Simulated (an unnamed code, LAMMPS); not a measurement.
## A frame of liquid 96GeO2-4CaO (mol %) from 2500 K, run at 300 K (71 atoms) in motion

Wanted: a short trajectory of a frame of liquid 96GeO2-4CaO (mol %) from 2500 K, run at 300 K (71 atoms) with its pair distributions.

Method: Kohn-Sham DFT, LDA, PAW (set soft_2), plane waves, in the unnamed code.

## 1. Set-up

The cell holds 71 atoms: 23 Ge, 1 Ca and 47 O. Cell: a = 10.367 Å, b = 10.367 Å, c = 10.367 Å, α = 90.0°, β = 90.0°, γ = 90.0°. 71 atoms (23 Ge, 1 Ca, 47 O) placed at random at 3.67 g/cm³, melted at 4000 K for 10 ps at fixed volume with the Morse and Coulomb pair potential with partial charges (Pedone, Malavasi, Menziani, Cormack and Segre, J. Phys. Chem. B 110, 11780 (2006)). Snapshot at the end of a hold of 10 ps at 2500 K and fixed volume.

What the set-up can't give: The starting topology of bonds comes from the classical model. The cell was made at 2500 K but the dynamics is set to 300 K: the trajectory isn't one at 2500 K. Only the Γ point is sampled, in a cell whose shortest periodic width is 10 Å.

## 2. Making the structure

A classical potential makes the cell.

This step: classical MD, Morse and Coulomb pair potential with partial charges (Pedone, Malavasi, Menziani, Cormack and Segre, J. Phys. Chem. B 110, 11780 (2006)) (LAMMPS 22 Jul 2025 - Update 4).

Input file in.lmp:

```
# melt-quench of Ge23Ca1O47
units metal
atom_style charge
boundary p p p
region box block 0 10.3670 0 10.3670 0 10.3670
create_box 3 box
mass 1 72.6300   # Ge
mass 2 40.0780   # Ca
mass 3 15.9990   # O
create_atoms 1 random 23 10907 NULL overlap 1.5 maxtry 2000
create_atoms 2 random 1 10914 NULL overlap 1.5 maxtry 2000
create_atoms 3 random 47 10921 NULL overlap 1.5 maxtry 2000
pair_style hybrid/overlay pedone 5.5 coul/long 8.0
pair_coeff * * coul/long
pair_coeff 1 3 pedone 0.158118 2.294230 2.261313 5   # Ge-O
pair_coeff 2 3 pedone 0.030211 2.241334 2.923245 5   # Ca-O
pair_coeff 3 3 pedone 0.042395 1.379316 3.618701 22   # O-O
set type 1 charge 2.4
set type 2 charge 1.2
set type 3 charge -1.2
kspace_style pppm 1.0e-4
neigh_modify delay 0 every 1 check yes
thermo_style custom step time temp pe press density
thermo_modify norm yes
timestep 0.002
thermo 100
min_style cg
minimize 1e-4 1e-4 200 2000
reset_timestep 0
velocity all create 4000 10908 mom yes dist gaussian
fix lim all nve/limit 0.05
fix lan all langevin 4000 4000 0.2 10909 zero yes
thermo 500
run 1000 post no
# [... 19 lines left out ...]
fix md all nvt temp 2500 300 0.2
run 2200 post no
unfix md
thermo 1666
fix md all npt temp 300 300 0.2 iso 0 0 2
run 5000 post no
unfix md
write_dump all custom glass.dump id type xs ys zs modify sort id
```

Command:

```sh
> lmp -in in.lmp -log none -nocite
```

The program printed:

```text
LAMMPS (22 Jul 2025 - Update 4)
Created orthogonal box = (0 0 0) to (10.367 10.367 10.367)
Created 23 atoms
Created 1 atoms
Created 47 atoms
PPPM initialization ...
  G vector (1/distance) = 0.38699693
  grid = 12 12 12
  estimated relative force accuracy = 4.9263844e-05
   Step          Time           Temp          PotEng         Press         Density
         0   0              0             -4.3097471      439975.64      3.6700308
        98   0.196          0             -16.105492     -9753.6938      3.6700308
98 steps with 71 atoms
Minimization stats:
  Stopping criterion = energy tolerance
  Energy initial, next-to-last, final =
     -4.30974709674519  -16.1041664398941  -16.1054918036495
  Force two-norm initial, final = 236.86688 1.5294573
  Iterations, force evaluations = 98 127
   Step          Time           Temp          PotEng         Press         Density
         0   0              4000          -16.105492      24942.551      3.6700308
       500   1              1900.8821     -15.894173     -4830.9775      3.6700308
      1000   2              1845.6841     -15.900316     -6544.4535      3.6700308
1000 steps with 71 atoms
   Step          Time           Temp          PotEng         Press         Density
[... 2 lines left out ...]
      2499   4.998          4185.3967     -15.515862     -7350.738       3.6700308
      3332   6.664          4663.9267     -15.555698     -2178.6202      3.6700308
      4165   8.33           4404.8854     -15.601141     -29340.846      3.6700308
      4998   9.996          4983.4483     -15.711247      290.69364      3.6700308
      5831   11.662         4291.8752     -15.347091     -7569.5801      3.6700308
[... 1 line left out ...]
5000 steps with 71 atoms
   Step          Time           Temp          PotEng         Press         Density
[... 5 lines left out ...]
5000 steps with 71 atoms
   Step          Time           Temp          PotEng         Press         Density
[... 6 lines left out ...]
5000 steps with 71 atoms
== T2500: mean square displacement over the hold 5.51 A^2
   Step          Time           Temp          PotEng         Press         Density
[... 12 lines left out ...]
2200 steps with 71 atoms
   Step          Time           Temp          PotEng         Press         Density
[... 1 line left out ...]
     18326   36.652         362.87242     -16.229589     -3596.0794      3.601235
     19992   39.984         326.66851     -16.237525     -7544.9329      3.579861
     21658   43.316         291.17409     -16.243544      1412.4387      3.6089655
     23200   46.4           276.02325     -16.233689     -3847.634       3.5727051
5000 steps with 71 atoms
```

## 3. Dynamics started at 300 K

A Langevin thermostat couples each atom to a heat bath, at the price of damped dynamics. The time step is 1.0 fs.

Input file input.yaml:

```yaml
crystal:
  lattice:
    - [10.367, 0.0, 0.0]
    - [0.0, 10.367, 0.0]
    - [0.0, 0.0, 10.367]
  atoms:
    - { symbol: Ge, position: [0.58961, 0.69418, 0.63574] }
    - { symbol: Ge, position: [0.50017, 0.58525, 0.3783] }
    - { symbol: Ge, position: [0.05557, 0.20063, 0.02724] }
    - { symbol: Ge, position: [0.77875, 0.08421, 0.42096] }
    - { symbol: Ge, position: [0.54075, 0.12326, 0.23694] }
    - { symbol: Ge, position: [0.03798, 0.80261, 0.76363] }
    - { symbol: Ge, position: [0.29327, 0.41297, 0.95233] }
    - { symbol: Ge, position: [0.41914, 0.41662, 0.66169] }
    - { symbol: Ge, position: [0.20401, 0.70894, 0.06211] }
    - { symbol: Ge, position: [0.44057, 0.9523, 0.7176] }
    - { symbol: Ge, position: [0.91956, 0.5917, 0.11374] }
    - { symbol: Ge, position: [0.32491, 0.98588, 0.01739] }
    - { symbol: Ge, position: [0.60977, 0.41931, 0.09862] }
    - { symbol: Ge, position: [0.82409, 0.02521, 0.85785] }
    - { symbol: Ge, position: [0.28369, 0.92824, 0.45734] }
    - { symbol: Ge, position: [0.62632, 0.17072, 0.68122] }
    - { symbol: Ge, position: [0.43624, 0.82934, 0.21729] }
    - { symbol: Ge, position: [0.70464, 0.76846, 0.03681] }
    - { symbol: Ge, position: [0.30564, 0.26576, 0.42977] }
    - { symbol: Ge, position: [0.93773, 0.55582, 0.58618] }
    - { symbol: Ge, position: [0.80666, 0.53624, 0.83843] }
    - { symbol: Ge, position: [0.97851, 0.35137, 0.32124] }
    - { symbol: Ge, position: [0.9766, 0.8193, 0.45751] }
    - { symbol: Ca, position: [0.10328, 0.33761, 0.6921] }
    - { symbol: O, position: [0.25607, 0.56276, 0.03074] }
    - { symbol: O, position: [0.73579, 0.9208, 0.97597] }
    - { symbol: O, position: [0.39253, 0.99984, 0.87229] }
    - { symbol: O, position: [0.01543, 0.44632, 0.50784] }
    - { symbol: O, position: [0.18079, 0.33134, 0.35884] }
    - { symbol: O, position: [0.43135, 0.0465, 0.13267] }
    - { symbol: O, position: [0.58119, 0.32125, 0.71389] }
    - { symbol: O, position: [0.62972, 0.67563, 0.48968] }
    - { symbol: O, position: [0.77082, 0.07962, 0.60165] }
    - { symbol: O, position: [0.68299, 0.09671, 0.81854] }
    - { symbol: O, position: [0.17738, 0.31205, 0.94294] }
    - { symbol: O, position: [0.39826, 0.68762, 0.29994] }
    - { symbol: O, position: [0.50425, 0.5502, 0.64804] }
    - { symbol: O, position: [0.32419, 0.90989, 0.61615] }
    - { symbol: O, position: [0.60961, 0.24538, 0.14899] }
    - { symbol: O, position: [0.18526, 0.8059, 0.88597] }
    - { symbol: O, position: [0.15865, 0.8362, 0.40291] }
    - { symbol: O, position: [0.41209, 0.89738, 0.37158] }
    - { symbol: O, position: [0.68654, 0.67681, 0.90925] }
    - { symbol: O, position: [0.30023, 0.82115, 0.10828] }
    - { symbol: O, position: [0.94141, 0.89766, 0.8379] }
    - { symbol: O, position: [0.50157, 0.08446, 0.6369] }
    - { symbol: O, position: [0.85158, 0.2312, 0.3938] }
    - { symbol: O, position: [0.58675, 0.50686, 0.24649] }
    - { symbol: O, position: [0.92537, 0.66887, 0.47162] }
    - { symbol: O, position: [0.45134, 0.41608, 0.01677] }
    - { symbol: O, position: [0.33395, 0.46301, 0.78348] }
    - { symbol: O, position: [0.45712, 0.19427, 0.35982] }
    - { symbol: O, position: [0.01705, 0.26126, 0.15478] }
    - { symbol: O, position: [0.53115, 0.82451, 0.70395] }
    - { symbol: O, position: [0.41474, 0.43828, 0.43973] }
    - { symbol: O, position: [0.70721, 0.42809, 0.95992] }
    - { symbol: O, position: [0.87506, 0.42675, 0.72361] }
    - { symbol: O, position: [0.31476, 0.31103, 0.59178] }
    - { symbol: O, position: [0.25831, 0.09653, 0.43882] }
    - { symbol: O, position: [0.5628, 0.79473, 0.12532] }
    - { symbol: O, position: [0.01014, 0.86157, 0.60154] }
    - { symbol: O, position: [0.80462, 0.64497, 0.71166] }
    - { symbol: O, position: [0.66654, 0.03672, 0.31125] }
    - { symbol: O, position: [0.06618, 0.70338, 0.15638] }
    - { symbol: O, position: [0.92406, 0.17024, 0.91699] }
    - { symbol: O, position: [0.92844, 0.56502, 0.958] }
    - { symbol: O, position: [0.90769, 0.47184, 0.22055] }
    - { symbol: O, position: [0.82314, 0.71782, 0.13018] }
    - { symbol: O, position: [0.15498, 0.06585, 0.02894] }
    - { symbol: O, position: [0.06671, 0.62822, 0.69596] }
    - { symbol: O, position: [0.86853, 0.94863, 0.39238] }
kpoints:
  mp_grid: { grid: [1, 1, 1] }
hamiltonian:
  xc: lda
scf:
  occupations: { method: fixed }
output:
  forces: true
md:
  timestep: 1.0
  n_steps: 217
  ensemble: nvt_langevin
  temperature: 300
  initial_velocities: maxwell_boltzmann
  seed: 5281
```

Command:

```sh
> dft run input.yaml --threads 4 --pin off --max-ram 8192MiB --backend cpu --events-out ev --progress --plain --runs-dir out
```

The program printed:

```text
Warning: md: disabling space-group detection — thermal motion breaks the input geometry's symmetry, so no spatial operation reduces the k-mesh or symmetrises the density; time reversal is kept, so that k and −k are solved as one point where they differ and the mesh holds both, and exact exchange and, on two spinor components, a DFT+U term hold to it where the run has them: [...]
Engine: dft, aarch64-unknown-linux-gnu
Pseudopotentials: kind: paw
Pseudopotential: Ge, paw, valence charge 14, recommended cutoff 420 eV (normal), Ge.paw
Pseudopotential: Ca, paw, valence charge 10, recommended cutoff 420 eV (normal), Ca.paw
Pseudopotential: O, paw, valence charge 6, recommended cutoff 420 eV (normal), O.paw
[... 3 lines on functional and potentials left out ...]
Crystal: 71 atoms, lattice volume = 1114.190 Å³
Basis set: ecut = 420 eV, 21879 PW (Γ)
Bands: 378, of which v1, the nominal top of the filled ones, is band 307 counted from 1 (306 counted from 0)
Symmetry: 1 space group operations
k-points: 1
[... 10 lines on functional and potentials left out ...]
Initial density: superposition of atomic densities (neutral atoms: chi_scale 0, normalization atom), corrected by the library's trained network
Initial wavefunctions: pseudopotential atomic-orbital guess
Functional: x = slater, c = lda
SCF iter   1: F=—  HF=-124798.851448 eV  |F-HF|=—  |Δ(HF+E_count)|=         —  Δρ=1.50e-2  dr2=2.30e0  ethr=1.77e-3  ⟨swp⟩=5.0  Hψ=1170  notcnv=0  defer=69
preconditioner: auto → Resta (q_TF=auto, 2.470 Å⁻¹)  ε∞=2.9  [insulator: Δε(μ)=0.368 eV  Ē_g=20.104 eV  n_scr=256 (ndim 8)  ℏωp=27.5 eV  f_vac=0.265  ε∞_Penn≈2.9]
SCF iter   2: F=—  HF=-124798.248825 eV  |F-HF|=—  |Δ(HF+E_count)|=   6.03e-1  Δρ=4.93e-3  dr2=1.50e-1  ethr=3.75e-4  ⟨swp⟩=2.0  Hψ=570  notcnv=0  defer=69
SCF iter   3: F=—  HF=-124798.211826 eV  |F-HF|=—  |Δ(HF+E_count)|=   3.70e-2  Δρ=2.06e-3  dr2=4.05e-2  ethr=2.44e-5  ⟨swp⟩=2.0  Hψ=478  notcnv=0  defer=69
SCF iter   4: F=—  HF=-124798.204837 eV  |F-HF|=—  |Δ(HF+E_count)|=   6.99e-3  Δρ=1.29e-3  dr2=1.81e-2  ethr=6.59e-6  ⟨swp⟩=2.0  Hψ=467  notcnv=0  defer=69
SCF iter   5: F=—  HF=-124798.200979 eV  |F-HF|=—  |Δ(HF+E_count)|=   3.86e-3  Δρ=3.05e-4  dr2=1.30e-3  ethr=2.94e-6  ⟨swp⟩=2.0  Hψ=458  notcnv=0  defer=69
SCF iter   6: F=—  HF=-124798.200895 eV  |F-HF|=—  |Δ(HF+E_count)|=   8.41e-5  Δρ=1.43e-4  dr2=2.96e-4  ethr=2.12e-7  ⟨swp⟩=2.0  Hψ=471  notcnv=0  defer=68
SCF iter   7: F=—  HF=-124798.200918 eV  |F-HF|=—  |Δ(HF+E_count)|=   2.31e-5  Δρ=7.83e-5  dr2=7.61e-5  ethr=4.82e-8  ⟨swp⟩=2.0  Hψ=462  notcnv=0  defer=67
SCF iter   8: F=—  HF=-124798.200948 eV  |F-HF|=—  |Δ(HF+E_count)|=   2.94e-5  Δρ=2.94e-5  dr2=1.05e-5  ethr=1.24e-8  ⟨swp⟩=2.0  Hψ=460  notcnv=0  defer=67
SCF iter   9: F=—  HF=-124798.202305 eV  |F-HF|=—  |Δ(HF+E_count)|=   1.36e-3  Δρ=1.54e-5  dr2=2.97e-6  ethr=1.71e-9  ⟨swp⟩=2.0  Hψ=527  notcnv=0  defer=67
SCF iter  10: F=—  HF=-124798.202306 eV  |F-HF|=—  |Δ(HF+E_count)|=   1.01e-6  Δρ=7.69e-6  dr2=7.92e-7  ethr=4.83e-10  ⟨swp⟩=2.0  Hψ=460  notcnv=0  defer=67
SCF iter  11: F=—  HF=-124798.202306 eV  |F-HF|=—  |Δ(HF+E_count)|=   5.59e-7  Δρ=3.77e-6  dr2=1.97e-7  ethr=1.29e-10  ⟨swp⟩=2.0  Hψ=502  notcnv=0  defer=67
SCF iter  12: F=-124798.202306 eV  HF=-124798.202306 eV  |F-HF|=1.55e-8  |Δ(HF+E_count)|=   9.95e-8  Δρ=1.74e-6  dr2=4.23e-8  ethr=1.16e-11  ⟨swp⟩=4.0  Hψ=1103  notcnv=0
SCF 1 converged in 12 iterations: F = -124798.202306 eV  dr2 = 4.23e-8
  greatest PAW one-centre occupation: 0.999 electrons in one spin orbital (limit 2), on the Ge atom at site 20 (counted from 0), in its partial waves of l = 2
md step     0: t =     0.00 fs  T =   295.8 K  F+E_penalty+E_count = -124798.20230630 eV  E_kin = 2.714460 eV  (12 SCF iters)
[...]
md step     1: t =     1.00 fs  T =   305.4 K  F+E_penalty+E_count = -124798.24855709 eV  E_kin = 2.802613 eV  (9 SCF iters)
[...]
md step     2: t =     2.00 fs  T =   368.0 K  F+E_penalty+E_count = -124798.76097555 eV  E_kin = 3.377244 eV  (9 SCF iters)
md step     3: t =     3.00 fs  T =   468.0 K  F+E_penalty+E_count = -124799.67753617 eV  E_kin = 4.294914 eV  (9 SCF iters)
md step     4: t =     4.00 fs  T =   616.6 K  F+E_penalty+E_count = -124800.91549854 eV  E_kin = 5.658997 eV  (9 SCF iters)
md step     5: t =     5.00 fs  T =   761.3 K  F+E_penalty+E_count = -124802.33353409 eV  E_kin = 6.986624 eV  (6 SCF iters)
md step     6: t =     6.00 fs  T =   910.9 K  F+E_penalty+E_count = -124803.78614588 eV  E_kin = 8.359882 eV  (6 SCF iters)
md step     7: t =     7.00 fs  T =  1039.1 K  F+E_penalty+E_count = -124805.16582748 eV  E_kin = 9.536468 eV  (6 SCF iters)
md step     8: t =     8.00 fs  T =  1148.4 K  F+E_penalty+E_count = -124806.39074970 eV  E_kin = 10.539719 eV  (6 SCF iters)
md step     9: t =     9.00 fs  T =  1223.2 K  F+E_penalty+E_count = -124807.41591923 eV  E_kin = 11.226019 eV  (6 SCF iters)
md step    10: t =    10.00 fs  T =  1288.2 K  F+E_penalty+E_count = -124808.22738209 eV  E_kin = 11.822572 eV  (10 SCF iters)
md step    11: t =    11.00 fs  T =  1327.5 K  F+E_penalty+E_count = -124808.82664017 eV  E_kin = 12.182964 eV  (6 SCF iters)
md step    12: t =    12.00 fs  T =  1338.1 K  F+E_penalty+E_count = -124809.23129741 eV  E_kin = 12.280270 eV  (6 SCF iters)
md step    13: t =    13.00 fs  T =  1358.4 K  F+E_penalty+E_count = -124809.46984785 eV  E_kin = 12.466765 eV  (6 SCF iters)
md step    14: t =    14.00 fs  T =  1362.2 K  F+E_penalty+E_count = -124809.57651562 eV  E_kin = 12.501108 eV  (6 SCF iters)
md step    15: t =    15.00 fs  T =  1352.6 K  F+E_penalty+E_count = -124809.58053547 eV  E_kin = 12.413628 eV  (6 SCF iters)
md step    16: t =    16.00 fs  T =  1327.7 K  F+E_penalty+E_count = -124809.50967050 eV  E_kin = 12.185236 eV  (6 SCF iters)
md step    17: t =    17.00 fs  T =  1291.7 K  F+E_penalty+E_count = -124809.41314731 eV  E_kin = 11.854208 eV  (7 SCF iters)
md step    18: t =    18.00 fs  T =  1267.4 K  F+E_penalty+E_count = -124809.33073125 eV  E_kin = 11.631418 eV  (6 SCF iters)
md step    19: t =    19.00 fs  T =  1255.1 K  F+E_penalty+E_count = -124809.27120471 eV  E_kin = 11.518390 eV  (6 SCF iters)
md step    20: t =    20.00 fs  T =  1247.4 K  F+E_penalty+E_count = -124809.25864183 eV  E_kin = 11.447592 eV  (11 SCF iters)
md step    21: t =    21.00 fs  T =  1240.2 K  F+E_penalty+E_count = -124809.31242804 eV  E_kin = 11.381824 eV  (6 SCF iters)
md step    22: t =    22.00 fs  T =  1226.1 K  F+E_penalty+E_count = -124809.43696721 eV  E_kin = 11.252280 eV  (7 SCF iters)
md step    23: t =    23.00 fs  T =  1232.5 K  F+E_penalty+E_count = -124809.62350941 eV  E_kin = 11.310927 eV  (6 SCF iters)
[...]
md step   210: t =   210.00 fs  T =   436.8 K  F+E_penalty+E_count = -124818.87466742 eV  E_kin = 4.008266 eV  (8 SCF iters)
md step   211: t =   211.00 fs  T =   432.7 K  F+E_penalty+E_count = -124818.82962235 eV  E_kin = 3.970914 eV  (6 SCF iters)
md step   212: t =   212.00 fs  T =   423.6 K  F+E_penalty+E_count = -124818.79244737 eV  E_kin = 3.887563 eV  (6 SCF iters)
md step   213: t =   213.00 fs  T =   421.8 K  F+E_penalty+E_count = -124818.77265546 eV  E_kin = 3.871302 eV  (6 SCF iters)
md step   214: t =   214.00 fs  T =   419.7 K  F+E_penalty+E_count = -124818.78537563 eV  E_kin = 3.851472 eV  (5 SCF iters)
md step   215: t =   215.00 fs  T =   417.5 K  F+E_penalty+E_count = -124818.83150310 eV  E_kin = 3.831844 eV  (6 SCF iters)
md step   216: t =   216.00 fs  T =   430.4 K  F+E_penalty+E_count = -124818.90634262 eV  E_kin = 3.950024 eV  (6 SCF iters)
[...]
md step   217: t =   217.00 fs  T =   437.3 K  F+E_penalty+E_count = -124819.00470698 eV  E_kin = 4.013620 eV  (8 SCF iters)
SCF converged after 8 iterations
Free energy (F): -124819.004707 eV
Harris-Foulkes:  -124819.004707 eV  (|F-HF|=1.78e-8)
Internal energy: -124819.004707 eV  (E = F + TS)
E sigma→0 (E₀):  -124819.004707 eV
Fermi energy:    3.416944 eV
--- Per-component energies (eV) ---
  E_band       = -6549.854014
  E_kinetic    = 11026.168897
  E_local      = -96148.998059  (includes V_loc(G=0)·N_el)
  E_nonlocal   = 12293.159532
  E_hartree    = 40807.016848
  E_xc         = -5209.556553
  E_vxc        = -5976.244421  (∫ρ·V_xc dr)
  E_paw        = -52552.500663  (= ΣΔE_a)
  E_vpaw       = -9358.103383  (= ΣTr[D̂ρ^β])
  E_aug_tail   = 0.125096  (compensation charges beyond the density's cutoff)
  E_ewald      = -35083.149783
  E_core_change = 48.729979  (= ΣΔE_core)
  E_smearing   = -0.000000  (= −TS)
  E_closure    = 0.000000  (closes the sum)
  Σ components = -124819.004707   (vs F -124819.004707, Δ=0.00e0)
--- Forces (eV/Å), atoms counted from 1 ---
  atom   1  Ge     2.24156590     0.57727675    -2.41749751
  atom   2  Ge    -1.42263648     1.16212529     0.25824257
  atom   3  Ge     0.33391041     1.03469434    -1.13456355
  atom   4  Ge     1.02747169     1.71378202    -0.57928857
  atom   5  Ge    -0.56752488     1.21971295     0.17421489
  atom   6  Ge     0.42813188    -1.34210158    -0.95648813
  atom   7  Ge     1.36653307    -0.43369594     0.24369178
  atom   8  Ge     0.67631444    -0.17141126     1.19957958
  atom   9  Ge     0.85592195    -1.04899736    -1.52719837
  atom  10  Ge     2.55711792     1.28399247     1.14800118
  atom  11  Ge    -0.16396980     1.87885690     0.87071406
  atom  12  Ge    -1.54658189    -0.70632244    -0.57609119
  atom  13  Ge    -1.07651194    -0.97606930     0.64849381
  atom  14  Ge    -2.18872798     0.19331049     0.84694508
[...]
atom  70  O     -0.44234863     0.86180401     0.10081975
  atom  71  O      0.65956026    -0.55866814     0.49314701
  max |Σ_I F_I| component: 1.91e-4 eV/Å
--- MD trajectory: 217 steps, t = 0.0 → 217.0 fs ---
  final state: T = 437.3 K   F+E_penalty+E_count = -124819.00470698 eV   E_kin = 4.013620 eV
```

Elapsed: 29 min, on 4 threads of Arm Neoverse V1, shared host; peak memory 1.4 GiB; 1.8 h of CPU time.

The program notes that it switched symmetry off.

Rows from the run:

```
time (fs)  T (K)  potential (meV/atom)
      0.0    296                   0.0
     14.0   1362                -160.2
     29.0   1223                -177.6
     43.0   1047                -179.5
     58.0   1009                -206.1
     72.0    907                -220.3
     87.0    808                -226.7
    101.0    766                -242.5
    116.0    723                -256.8
    130.0    624                -261.3
    145.0    664                -274.4
    159.0    565                -272.7
    174.0    499                -274.4
    188.0    422                -279.0
    203.0    479                -292.7
    217.0    437                -293.0
```

Mean square displacement from the first frame to the last: Ge 0.18 Å², Ca 1.0 Å², O 0.30 Å².

(Part 1 of 3 ends here.)

[Logs are printed without paths, hosts, clocks, repeated set-up lines and the standing remarks that a program may print on its own settings, such as how far it seeks lower states.]

[Hosts, paths, dates, database ids (printed as entryN), source tags and the programs' standing remarks are cut or masked in the printed files.]
